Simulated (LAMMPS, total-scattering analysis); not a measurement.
**11SiO2-72ZrO2-17Gd2O3 (mol %): melt, cool and scatter**

Aim: a model of 11SiO2-72ZrO2-17Gd2O3 (mol %) on cooling, with the X-ray and neutron patterns it would give.

Method: classical molecular dynamics (LAMMPS) with the Morse and Coulomb pair potential with partial charges (Pedone, Malavasi, Menziani, Cormack and Segre, J. Phys. Chem. B 110, 11780 (2006)). Composition: Si 3.4, Zr 21.7, Gd 10.0, O 65.0 atom %; 803 atoms.

## The run

The step of 2 fs has to resolve the fastest vibration, that of the lightest atoms and stiffest bonds. The random start is relaxed with capped moves and melted at fixed volume, so that it is forgotten as far as a few ps allow. The hottest part of the cooling also runs at fixed volume, because an open network can foam at zero pressure; below that the barostat finds the density. Long-range Coulomb forces go by PPPM, as in the potential's fit.

Contents of in.lmp:

```
# melt and quench of 11SiO2-72ZrO2-17Gd2O3 (mol %)
units metal
atom_style charge
boundary p p p
region box block 0 22.0958 0 22.0958 0 22.0958
create_box 4 box
mass 1 28.0850   # Si
mass 2 91.2240   # Zr
mass 3 157.2500   # Gd
mass 4 15.9990   # O
create_atoms 1 random 27 225 NULL overlap 1.5 maxtry 2000
create_atoms 2 random 174 232 NULL overlap 1.5 maxtry 2000
create_atoms 3 random 80 239 NULL overlap 1.5 maxtry 2000
create_atoms 4 random 522 246 NULL overlap 1.5 maxtry 2000
pair_style hybrid/overlay pedone 5.5 coul/long 8.0
pair_coeff * * coul/long
pair_coeff 1 4 pedone 0.340554 2.006700 2.100000 1   # Si-O
pair_coeff 2 4 pedone 0.206237 2.479675 2.436997 1   # Zr-O
pair_coeff 3 4 pedone 0.000132 2.013000 4.351589 3   # Gd-O
pair_coeff 4 4 pedone 0.042395 1.379316 3.618701 22   # O-O
set type 1 charge 2.4
set type 2 charge 2.4
set type 3 charge 1.8
set type 4 charge -1.2
kspace_style pppm 1.0e-4
neigh_modify delay 0 every 1 check yes
thermo_style custom step time temp pe press density
thermo_modify norm yes
timestep 0.002
thermo 100
minimize 1e-4 1e-4 200 2000
reset_timestep 0
velocity all create 4000 226 mom yes dist gaussian
fix lim all nve/limit 0.05
fix lan all langevin 4000 4000 0.2 227 zero yes
thermo 500
run 1000 post no
unfix lim
unfix lan
thermo 1333
fix md all nvt temp 4000 4000 0.2
run 4000 post no
unfix md
thermo 3000
fix md all nvt temp 4000 2200 0.2
run 6000 post no
unfix md
thermo 133
fix md all npt temp 2200 2000 0.2 iso 0 0 2
run 667 post no
unfix md
thermo 1250
fix md all npt temp 2000 2000 0.2 iso 0 0 2
run 2500 post no
unfix md
print "== production at 2000 K"
dump d all custom 200 s0.traj id type xu yu zu
dump_modify d sort id format float %.3f
thermo 100
fix md all npt temp 2000 2000 0.2 iso 0 0 2
run 4000 post no
unfix md
undump d
[... 1 more blocks of the same form, at 900 K ...]
thermo 400
fix md all npt temp 900 300 0.2 iso 0 0 2
run 2000 post no
unfix md
thermo 1250
fix md all npt temp 300 300 0.2 iso 0 0 2
run 2500 post no
unfix md
print "== production at 300 K"
dump d all custom 200 s2.traj id type xu yu zu
dump_modify d sort id format float %.3f
thermo 100
fix md all npt temp 300 300 0.2 iso 0 0 2
run 4000 post no
unfix md
undump d
```

```console
$ lmp -in in.lmp -log none -nocite
```

```text
[a thinned log: between the lines shown up to 5 are left out unmarked, longer gaps are marked]
LAMMPS (22 Jul 2025 - Update 4)
Created orthogonal box = (0 0 0) to (22.0958 22.0958 22.0958)
Created 27 atoms
Created 174 atoms
Created 80 atoms
Created 522 atoms
PPPM initialization ...
  G vector (1/distance) = 0.38100728
  grid = 24 24 24
  estimated relative force accuracy = 6.7570894e-05
   Step          Time           Temp          PotEng         Press         Density
         0   0              0              2.2043735      1343720        5.7819887
       100   0.2            0             -14.027085      40216.66       5.7819887
       113   0.226          0             -14.056017      31657.277      5.7819887
      2.20437354919533  -14.0546257522209  -14.0560168907901
[... 8 lines left out ...]
      1000   2              2141.1915     -13.834373      48493.777      5.7819887
[... 8 lines left out ...]
      9000   18             2820.22       -13.773354      74440.378      5.7819887
[... 8 lines left out ...]
     11571   23.142         2086.8748     -13.87352       5533.8165      5.3412838
[... 8 lines left out ...]
== production at 2000 K (one thermo line in eight is kept)
[... 8 lines left out ...]
   Step          Time           Temp          PotEng         Press         Density
[... 8 lines left out ...]
   Step          Time           Temp          PotEng         Press         Density
== production at 900 K (one thermo line in eight is kept)
     25100   50.2           903.13905     -14.079931      3211.1633      5.4314301
[... 8 lines left out ...]
     28800   57.6           815.12304     -14.100969     -4140.2594      5.4080016
[... 8 lines left out ...]
     32500   65             303.99454     -14.170248     -2637.0898      5.485628
     32834   65.668         283.0857      -14.168697     -4342.052       5.4745616
Loop time of 9.15419 s on 1 MPI rank(s) for 2500 steps with 803 atoms
== production at 300 K (one thermo line in eight is kept)
   Step          Time           Temp          PotEng         Press         Density
     32834   65.668         283.0857      -14.168697     -4342.1508      5.4745616
     33600   67.2           294.84427     -14.170763      1048.7771      5.4930347
     34400   68.8           305.49453     -14.170062     -2156.9178      5.4809386
     35200   70.4           310.3619      -14.169589     -3505.5098      5.4777242
     36000   72             289.59602     -14.16993       1210.3177      5.4931717
     36800   73.6           303.43901     -14.169653     -1099.867       5.4894781
Loop time of 14.3475 s on 1 MPI rank(s) for 4000 steps with 803 atoms
```

Run time: 2.2 min on 1 thread of Intel(R) Xeon(R) 6975P-C (Granite Rapids), on a shared host, peak memory 0.1 GiB.

## Analysis

The totals are in Faber–Ziman form. Below 4 Å⁻¹ the partials are summed on the cell's own reciprocal vectors (from 0.28 Å⁻¹) and folded with a Gaussian of σ = 0.07 Å⁻¹; above it they are transforms of g(r) out to 11.3 Å, tapered over the last 40 %. X-rays take neutral-atom form factors; neutrons are left out, since Gd absorb resonantly. G(r) = 4πrρ₀[g(r) − 1] carries the resolution of a Lorch-windowed transform up to 30 Å⁻¹. The patterns are simulated, not measured. The potential has fixed partial charges and no three-body term, so angles and changes of cation coordination with composition are its weak points, and some glasses come out too dense. Each stop is averaged over 20 frames.

| T (K) | state | density (g/cm³) | first clear X-ray maximum (Å⁻¹) | its height (X-ray) | Si–O (Å) | O around Si | Zr–O (Å) | O around Zr | Gd–O (Å) | O on one former (%) | held | D over the elements, rough (10⁻⁹ m²/s) |
| --- | --- | --- | --- | --- | --- | --- | --- | --- | --- | --- | --- | --- |
| 2000 | viscous | 5.245 | 2.03 | 2.25 | 1.62 | 3.98 | 2.10 | 6.13 | 2.28 | 19.0 | pressure | 0.16 to 0.41 |
| 900 | rigid | 5.392 | 2.07 | 2.31 | 1.60 | 4.00 | 2.10 | 6.15 | 2.25 | 19.2 | pressure | - |
| 300 | rigid | 5.494 | 2.06 | 2.29 | 1.61 | 4.00 | 2.10 | 6.16 | 2.27 | 19.2 | pressure | - |

X-ray S(Q):

```tsv
Q (Å⁻¹)	2000 K	900 K	300 K
0.8	-0.69	-0.68	-0.70
1.1	-0.59	-0.61	-0.63
1.4	-0.26	-0.30	-0.32
1.7	0.53	0.49	0.44
2.0	2.23	2.21	2.20
2.3	1.23	1.42	1.51
2.6	0.23	0.26	0.18
2.9	0.49	0.41	0.38
3.2	0.97	0.71	0.78
3.5	1.58	1.40	1.49
3.8	1.50	1.59	1.86
4.1	1.19	1.25	1.25
4.4	0.80	0.79	0.78
4.7	0.71	0.63	0.61
5.0	0.86	0.79	0.76
5.3	0.99	1.01	1.00
5.6	1.04	1.07	1.07
5.9	1.05	1.05	1.06
6.2	1.03	1.02	1.02
6.5	1.04	1.07	1.06
6.8	1.05	1.08	1.10
7.1	1.01	0.99	1.00
7.4	0.97	0.95	0.92
7.7	0.97	0.97	0.95
8.0	0.98	0.98	1.00
8.3	0.97	0.98	0.98
8.6	0.98	0.97	0.98
8.9	0.99	0.98	0.96
```

At 300 K the maxima of S(Q), Q in Å⁻¹ (height), are X-ray: 2.06 (2.29), 3.81 (1.86), 6.74 (1.11), 9.67 (1.09). Its shells:

```
 pair  first peak (Å)  g there  first minimum (Å)  g there                    neighbours  X-ray weight (f = Z)
 Si–O            1.61     19.4               2.06     0.00    4.0 O per Si, 0.2 Si per O                  0.01
 Zr–O            2.10     13.3               2.84     0.05    6.2 O per Zr, 2.1 Zr per O                  0.21
 Gd–O            2.27      4.9               2.96     0.46    5.6 O per Gd, 0.9 Gd per O                  0.15
  O–O            2.81      2.6               3.86     0.62                          11.0                  0.06
Si–Si            3.12      5.8               3.54     0.00                           0.3                  0.00
Zr–Zr            3.36      3.1               4.64     0.28                           6.7                  0.18
Si–Zr            3.46      5.0               4.02     0.26  4.3 Zr per Si, 0.7 Si per Zr                  0.02
Zr–Gd            3.55      2.5               4.84     0.47  3.3 Gd per Zr, 7.2 Zr per Gd                  0.26
Gd–Gd            3.57      2.8               4.98     0.63                           3.5                  0.09
Si–Gd            3.61      3.6               4.58     0.50  3.0 Gd per Si, 1.0 Si per Gd                  0.01
```

Bonded neighbours (only these pairs count: cutoffs Si–O 2.06 Å, Zr–O 2.84 Å, Gd–O 2.96 Å): Si: 4 100 %; Zr: 5 3.0 %, 6 78 %, 7 19 %, 8 0.6 %; Gd: 4 5.6 %, 5 43 %, 6 43 %, 7 8.8 %; O: 2 8.4 %, 3 72 %, 4 20 %. For Gd–O g doesn't fall to zero at the cutoff, so those shares hang on where it is put. Bridging oxygens per network former of four or fewer bonds: Si: Q0 74 %, Q1 22 %, Q2 3.7 %. Oxygen by network formers bound (Si, B, P, Ge and Al count): none 80 %, one 19 %, two 0.8 %. O–Si–O peak at 110°, O–Zr–O peak at 82° and O–Gd–O peak at 74°. These counts come from 4 frames.

The tapered transform alone would put 2.25 at the X-ray maximum of 2.06 Å⁻¹, where the reciprocal vectors give 2.29; the two routes agree.

**Reading.** From 2000 to 300 K the sample goes from a slowly flowing liquid to rigid on the time of the run, and the density goes from 5.245 to 5.494 g/cm³. The first Si–O shell holds 4.0 O at 1.61 Å, and g falls to nearly zero behind it. The first Zr–O shell holds 6.2 O at 2.10 Å, and g falls to nearly zero behind it. Anions around each cation, with the position of the first peak: Gd 5.6 (Gd–O 2.27 Å, to 2.96 Å, a soft count), Zr 6.2 (Zr–O 2.10 Å, to 2.84 Å) and Si 4.0 (Si–O 1.61 Å, to 2.06 Å). The quench is many orders of magnitude faster than melt spinning, so the glass is little relaxed.

[Logs are printed without paths, hosts, clocks, repeated set-up lines and the standing remarks that a program may print on its own settings, such as how far it seeks lower states.]
